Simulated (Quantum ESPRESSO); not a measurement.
## Angle-resolved view of monolayer GaS

How far below the vacuum do the levels of monolayer GaS lie, and where along the normal do they sit?

Program: Quantum ESPRESSO 7.5. Level of theory: DFT, PBEsol, plane waves, ultrasoft GBRV pseudopotentials, scalar-relativistic, in the first sound run; inputs show where later runs differ. Results are calculated unless marked as measured.

### Step 1. The structure

The structure is hexagonal, space group P6_3/mmc (No. 194). The conventional cell has a = 3.585 Å, b = 3.585 Å, c = 15.500 Å, α = 90.00°, β = 90.00°, γ = 120.00°. Nearest to Ga lie 3 S at 2.34 Å and 1 Ga at 2.48 Å. S has 3 Ga at 2.34 Å nearest. Farther neighbours and most contacts between anions are not listed.

### Step 2. The crystal that the slab is cut from: self-consistent run

The crystal itself, as given and without relaxation, is the reference for what the surface changes.

Input file scf.in:

```
&control
  calculation = 'scf'
  prefix = 'pes'
  outdir = './tmp'
  pseudo_dir = './pp'
  tprnfor = .true.
  tstress = .true.
/
&system
  ibrav = 0
  nat = 8
  ntyp = 2
  ecutwfc = 40.0
  ecutrho = 200.0
  occupations = 'smearing'
  nbnd = 62
  smearing = 'fd'
  degauss = 0.00147
/
&electrons
  conv_thr = 4.8e-08
  mixing_beta = 0.5
  electron_maxstep = 120
/
ATOMIC_SPECIES
Ga 69.7230 ga_pbesol_v1.4.uspp.F.UPF
S 32.0600 s_pbesol_v1.4.uspp.F.UPF
CELL_PARAMETERS angstrom
 3.585000000 0.000000000 0.000000000
 -1.792500000 3.104701073 0.000000000
 0.000000000 0.000000000 15.500000000
ATOMIC_POSITIONS crystal
Ga 0.666666667 0.333333333 0.830000000
Ga 0.333333333 0.666666667 0.330000000
Ga 0.666666667 0.333333333 0.670000000
Ga 0.333333333 0.666666667 0.170000000
S 0.666666667 0.333333333 0.400000000
S 0.333333333 0.666666667 0.900000000
S 0.666666667 0.333333333 0.100000000
S 0.333333333 0.666666667 0.600000000
K_POINTS automatic
12 12 2 0 0 0
```

Run with:

```console
OMP_NUM_THREADS=1 mpirun -n 4 pw.x -nk 4 -in scf.in > scf.out
```

Log:

```text
Program PWSCF v.7.5 starts

     This program is part of the open-source Quantum ESPRESSO suite
     for quantum simulation of materials; please cite
         "P. Giannozzi et al., J. Phys.:Condens. Matter 21 395502 (2009);
         "P. Giannozzi et al., J. Phys.:Condens. Matter 29 465901 (2017);
         "P. Giannozzi et al., J. Chem. Phys. 152 154105 (2020);
          URL
     in publications or presentations arising from this work. More details at

     Parallel version (MPI & OpenMP), running on       4 processor cores
     Number of MPI processes:                 4
     Threads/MPI process:                     1

     MPI processes distributed on     1 nodes
     168841 MiB available memory on the printing compute node when the environment starts

     Current dimensions of program PWSCF are:
     Max number of different atomic species (ntypx) = 10
     Max number of k-points (npk) =  40000
     Max angular momentum in pseudopotentials (lmaxx) =  4
     Message from routine setup:
     using ibrav=0 with symmetry is DISCOURAGED, use correct ibrav instead

     K-points division:     npool     =       4
     Subspace diagonalization in iterative solution of the eigenvalue problem:
     a serial algorithm will be used

     G-vector sticks info
     --------------------
     sticks:   dense  smooth     PW     G-vecs:    dense   smooth      PW
     Sum         637     511    151                55679    39891    6599

     Using Slab Decomposition

     bravais-lattice index     =            0
     lattice parameter (alat)  =       6.7747  a.u.
     unit-cell volume          =    1164.2259 (a.u.)^3
     number of atoms/cell      =            8
     number of atomic types    =            2
     number of electrons       =       100.00
     number of Kohn-Sham states=           62
     kinetic-energy cutoff     =      40.0000  Ry
     charge density cutoff     =     200.0000  Ry
     scf convergence threshold =      4.8E-08
     mixing beta               =       0.5000
     number of iterations used =            8  plain     mixing
     Exchange-correlation= SLA  PW   PSX  PSC
                           (   1   4  10   8   0   0   0)

     celldm(1)=   6.774668  celldm(2)=   0.000000  celldm(3)=   0.000000
     celldm(4)=   0.000000  celldm(5)=   0.000000  celldm(6)=   0.000000

     crystal axes: (cart. coord. in units of alat)
               a(1) = (   1.000000   0.000000   0.000000 )
               a(2) = (  -0.500000   0.866025   0.000000 )
               a(3) = (   0.000000   0.000000   4.323570 )

     reciprocal axes: (cart. coord. in units 2 pi/alat)
               b(1) = (  1.000000  0.577350 -0.000000 )
               b(2) = (  0.000000  1.154701  0.000000 )
               b(3) = (  0.000000 -0.000000  0.231290 )

     PseudoPot. # 1 for Ga read from file:
     ./pp/ga_pbesol_v1.4.uspp.F.UPF
     Pseudo is Ultrasoft + core correction, Zval = 19.0
     Generated by new atomic code, or converted to UPF format
     Using radial grid of  871 points,  6 beta functions with:
                l(1) =   0
                l(2) =   0
                l(3) =   1
                l(4) =   1
                l(5) =   2
                l(6) =   2
     Q(r) pseudized with  8 coefficients,  rinner =    1.250   1.250   1.250
                                                       1.250   1.250

     PseudoPot. # 2 for S  read from file:
     ./pp/s_pbesol_v1.4.uspp.F.UPF
     Pseudo is Ultrasoft + core correction, Zval =  6.0
     Generated by new atomic code, or converted to UPF format
     Using radial grid of  907 points,  6 beta functions with:
                l(1) =   0
                l(2) =   0
                l(3) =   1
                l(4) =   1
                l(5) =   2
                l(6) =   2
     Q(r) pseudized with  8 coefficients,  rinner =    1.300   1.300   1.300
                                                       1.300   1.300

     atomic species   valence    mass     pseudopotential
     Ga               19.00    69.72300     Ga( 1.00)
     S                 6.00    32.06000     S ( 1.00)

     24 Sym. Ops., with inversion, found (12 have fractional translation)

   Cartesian axes

     site n.     atom                  positions (alat units)
         1        Ga     tau(   1) = (   0.5000000   0.2886751   3.5885635  )
         2        Ga     tau(   2) = (  -0.0000000   0.5773503   1.4267782  )
         3        Ga     tau(   3) = (   0.5000000   0.2886751   2.8967922  )
         4        Ga     tau(   4) = (  -0.0000000   0.5773503   0.7350070  )
         5        S      tau(   5) = (   0.5000000   0.2886751   1.7294282  )
         6        S      tau(   6) = (  -0.0000000   0.5773503   3.8912134  )
         7        S      tau(   7) = (   0.5000000   0.2886751   0.4323570  )
         8        S      tau(   8) = (  -0.0000000   0.5773503   2.5941423  )

     number of k points=    38  Fermi-Dirac smearing, width (Ry)=  0.0015
                       cart. coord. in units 2pi/alat
        k(    1) = (   0.0000000   0.0000000   0.0000000), wk =   0.0069444
        k(    2) = (   0.0000000   0.0000000  -0.1156452), wk =   0.0069444
        k(    3) = (   0.0000000   0.0962250   0.0000000), wk =   0.0416667
        k(    4) = (   0.0000000   0.0962250  -0.1156452), wk =   0.0416667
        k(    5) = (   0.0000000   0.1924501   0.0000000), wk =   0.0416667
        k(    6) = (   0.0000000   0.1924501  -0.1156452), wk =   0.0416667
        k(    7) = (   0.0000000   0.2886751   0.0000000), wk =   0.0416667
        k(    8) = (   0.0000000   0.2886751  -0.1156452), wk =   0.0416667
        k(    9) = (   0.0000000   0.3849002   0.0000000), wk =   0.0416667
        k(   10) = (   0.0000000   0.3849002  -0.1156452), wk =   0.0416667
        k(   11) = (   0.0000000   0.4811252   0.0000000), wk =   0.0416667
        k(   12) = (   0.0000000   0.4811252  -0.1156452), wk =   0.0416667
        k(   13) = (   0.0000000  -0.5773503   0.0000000), wk =   0.0208333
        k(   14) = (   0.0000000  -0.5773503  -0.1156452), wk =   0.0208333
        k(   15) = (   0.0833333   0.1443376   0.0000000), wk =   0.0416667
        k(   16) = (   0.0833333   0.1443376  -0.1156452), wk =   0.0416667
[...]
k(   31) = (   0.1666667   0.5773503   0.0000000), wk =   0.0416667
        k(   32) = (   0.1666667   0.5773503  -0.1156452), wk =   0.0416667
        k(   33) = (   0.2500000   0.4330127   0.0000000), wk =   0.0416667
        k(   34) = (   0.2500000   0.4330127  -0.1156452), wk =   0.0416667
        k(   35) = (   0.2500000   0.5292377   0.0000000), wk =   0.0833333
[...]
5.4579   6.8889   8.4243   9.1423   9.6009   9.8142  11.4638  11.4638
    11.5841  11.5841  12.5575  12.5575  12.7575  12.7575

          k = 0.0000 0.0000-0.1156 (  4954 PWs)   bands (ev):

   -87.2216 -87.2216 -87.2216 -87.2216 -87.2205 -87.2205 -87.2205 -87.2205
   -87.1837 -87.1837 -87.1710 -87.1710  -8.0292  -8.0292  -7.8938  -7.8938
    -7.8938  -7.8938  -7.8405  -7.8405  -7.8405  -7.8405  -7.8066  -7.8066
    -7.8066  -7.8066  -7.7941  -7.7941  -7.6695  -7.6695  -7.6695  -7.6695
    -7.2689  -7.2689  -6.8964  -6.8964   0.1008   0.1008   2.7411   2.7411
     5.2825   5.2825   5.2825   5.2825   5.4275   5.4275   5.4275   5.4275
     6.1361   6.1361   8.8833   8.8833   9.6884   9.6884  11.5192  11.5192
    11.5192  11.5192  12.6618  12.6618  12.6618  12.6618

          k = 0.0000 0.0962 0.0000 (  4969 PWs)   bands (ev):

   -87.2217 -87.2217 -87.2216 -87.2215 -87.2206 -87.2205 -87.2204 -87.2204
   -87.1840 -87.1837 -87.1712 -87.1712  -8.0414  -8.0339  -7.9159  -7.9124
[...]
11.6134  11.7181  12.2650  12.5380  12.7786  12.9754

          k = 0.0000 0.0962-0.1156 (  4944 PWs)   bands (ev):

[...]
11.6620  11.6620  12.4085  12.4085  12.8801  12.8801

          k = 0.0000 0.1925 0.0000 (  4942 PWs)   bands (ev):

[...]
11.7706  11.9480  11.9796  12.1723  13.3633  13.5176

          k = 0.0000 0.1925-0.1156 (  4956 PWs)   bands (ev):

[...]
11.9633  11.9633  11.9835  11.9836  13.4402  13.4403

          k = 0.0000 0.2887 0.0000 (  4966 PWs)   bands (ev):

[...]
11.8655  11.9421  12.1093  12.2292  14.0475  14.1054

          k = 0.0000 0.2887-0.1156 (  4994 PWs)   bands (ev):

[...]
11.7788  11.7788  12.1679  12.1679  14.0774  14.0776

          k = 0.0000 0.3849 0.0000 (  4980 PWs)   bands (ev):

[...]
11.5086  11.5621  12.0633  12.3305  14.1281  14.2475

          k = 0.0000 0.3849-0.1156 (  4972 PWs)   bands (ev):

[...]
11.4171  11.4171  12.1862  12.1862  14.0670  14.4714

          k = 0.0000 0.4811 0.0000 (  4988 PWs)   bands (ev):

[...]
11.0679  11.1742  11.9706  12.3254  13.6474  14.2179

          k = 0.0000 0.4811-0.1156 (  5002 PWs)   bands (ev):

[...]
11.1424  11.1424  12.1283  12.1283  14.1363  14.5863

          k = 0.0000-0.5774 0.0000 (  5018 PWs)   bands (ev):

[...]
10.7993  11.0537  11.9298  12.3120  13.4322  14.1867

          k = 0.0000-0.5774-0.1156 (  4976 PWs)   bands (ev):

[...]
11.0568  11.0568  12.0980  12.0980  14.2325  14.5985

          k = 0.0833 0.1443 0.0000 (  4959 PWs)   bands (ev):

[...]
11.9338  11.9392  11.9644  12.3119  12.7233  13.1071

          k = 0.0833 0.1443-0.1156 (  4960 PWs)   bands (ev):

[...]
11.9203  11.9203  12.1730  12.1730  12.9242  12.9242

          k = 0.0833 0.2406 0.0000 (  4963 PWs)   bands (ev):

[...]
k = 0.0833 0.2406-0.1156 (  4972 PWs)   bands (ev):

[...]
k = 0.0833 0.3368 0.0000 (  4975 PWs)   bands (ev):

[...]
k = 0.0833 0.3368-0.1156 (  4970 PWs)   bands (ev):

[...]
k = 0.0833 0.4330 0.0000 (  4975 PWs)   bands (ev):

[...]
k = 0.0833 0.4330-0.1156 (  4970 PWs)   bands (ev):

[...]
k = 0.0833 0.5292 0.0000 (  4988 PWs)   bands (ev):

[...]
k = 0.0833 0.5292-0.1156 (  4984 PWs)   bands (ev):

[...]
k = 0.1667 0.2887 0.0000 (  4973 PWs)   bands (ev):

[...]
k = 0.1667 0.2887-0.1156 (  4970 PWs)   bands (ev):

[...]
k = 0.1667 0.3849 0.0000 (  4965 PWs)   bands (ev):

[...]
k = 0.1667 0.3849-0.1156 (  4954 PWs)   bands (ev):

[...]
k = 0.1667 0.4811 0.0000 (  4981 PWs)   bands (ev):

[...]
k = 0.1667 0.4811-0.1156 (  4974 PWs)   bands (ev):

[...]
k = 0.1667 0.5774 0.0000 (  4994 PWs)   bands (ev):

[...]
k = 0.1667 0.5774-0.1156 (  4974 PWs)   bands (ev):

[...]
k = 0.2500 0.4330 0.0000 (  4953 PWs)   bands (ev):

[...]
k = 0.2500 0.4330-0.1156 (  4972 PWs)   bands (ev):

[...]
12.1055  12.1055  12.6871  12.6872  13.7520  13.7522

          k = 0.2500 0.5292 0.0000 (  4979 PWs)   bands (ev):

[...]
11.4395  12.3311  12.6838  12.9810  13.5879  13.8569

          k = 0.2500 0.5292-0.1156 (  4988 PWs)   bands (ev):

[...]
11.9542  11.9542  12.8172  12.8172  13.7420  13.7420

          k = 0.3333 0.5774 0.0000 (  4977 PWs)   bands (ev):

[...]
4.9213   4.9213   8.5546   9.0989  10.0053  10.0053  11.0538  11.0538
    11.1776  12.4775  13.4343  13.4344  14.2401  14.2401

          k = 0.3333 0.5774-0.1156 (  5004 PWs)   bands (ev):

   -87.2219 -87.2219 -87.2219 -87.2219 -87.2211 -87.2211 -87.2211 -87.2211
   -87.1838 -87.1838 -87.1711 -87.1711  -8.1853  -8.1853  -8.1264  -8.1264
    -7.9355  -7.9355  -7.8984  -7.8984  -7.8118  -7.8118  -7.7855  -7.7855
    -7.7828  -7.7828  -7.7067  -7.7067  -7.6939  -7.6939  -7.5531  -7.5531
    -5.2228  -5.2228  -5.1258  -5.1258  -0.4517  -0.4517   0.3533   0.3533
     1.9052   1.9052   2.3413   2.3413   3.9010   3.9010   4.3153   4.3153
     5.0437   5.0437   8.7892   8.7892   9.8862   9.8862  11.2184  11.2184
    11.7905  11.7905  13.4294  13.4294  14.6615  14.6617

     the Fermi energy is     7.6699 ev

!    total energy              =   -1756.39156831 Ry
     estimated scf accuracy    <       0.00000002 Ry
     smearing contrib. (-TS)   =      -0.00000000 Ry
     internal energy E=F+TS    =   -1756.39156831 Ry

     The total energy is F=E-TS. E is the sum of the following terms:
     one-electron contribution =   -1778.43520971 Ry
     hartree contribution      =     921.19115745 Ry
     xc contribution           =    -225.43855512 Ry
     ewald contribution        =    -673.70896093 Ry

     convergence has been achieved in  11 iterations

     Forces acting on atoms (cartesian axes, Ry/au):

     atom    1 type  1   force =     0.00000000    0.00000000   -0.00830329
     atom    2 type  1   force =    -0.00000000    0.00000000   -0.00830329
     atom    3 type  1   force =     0.00000000   -0.00000000    0.00830329
     atom    4 type  1   force =    -0.00000000    0.00000000    0.00830329
     atom    5 type  2   force =    -0.00000000   -0.00000000   -0.00367112
     atom    6 type  2   force =     0.00000000    0.00000000   -0.00367112
     atom    7 type  2   force =     0.00000000    0.00000000    0.00367112
     atom    8 type  2   force =     0.00000000    0.00000000    0.00367112

     Total force =     0.018157     Total SCF correction =     0.001170

     Computing stress (Cartesian axis) and pressure

          total   stress  (Ry/bohr**3)                   (kbar)     P=      -12.59
  -0.00007586   0.00000000   0.00000000          -11.16        0.00        0.00
   0.00000000  -0.00007586  -0.00000000            0.00      -11.16       -0.00
   0.00000000  -0.00000000  -0.00010497            0.00       -0.00      -15.44

     XML data file, charge density, pseudopotentials, collected wavefunctions

     Called by init_run:

     Called by electrons:

     Called by c_bands:

     Called by *egterg:

     Called by h_psi:
                                        0.00s GPU  (     473 calls)

     General routines

     Parallel routines

=------------------------------------------------------------------------------=
   JOB DONE.
=------------------------------------------------------------------------------=
```

The job ended after 47 s (4 MPI ranks of Intel Xeon 6975P-C (Granite Rapids), shared host; 3.1 min of CPU time).

Numbers from this step:

```
free energy       : -23896.9247 eV
Fermi energy      : 7.670 eV
pressure          : -1.259 GPa
gap on the k-mesh : 1.467 eV
```

At this level the gap is 1.47 eV on the k-mesh of the self-consistent run, which can miss the band edges.

[end of part 1 of 8]

[Logs are printed without paths, hosts, clocks, repeated set-up lines and the standing remarks that a program may print on its own settings, such as how far it seeks lower states.]

[Hosts, paths, dates, database ids (printed as entryN), source tags and the programs' standing remarks are cut or masked in the printed files.]

[Maps of the electrostatic potential energy from the unnamed code leave out the sawtooth potential of an applied field or a dipole correction, so their vacuum need not be flat; work functions include it.]
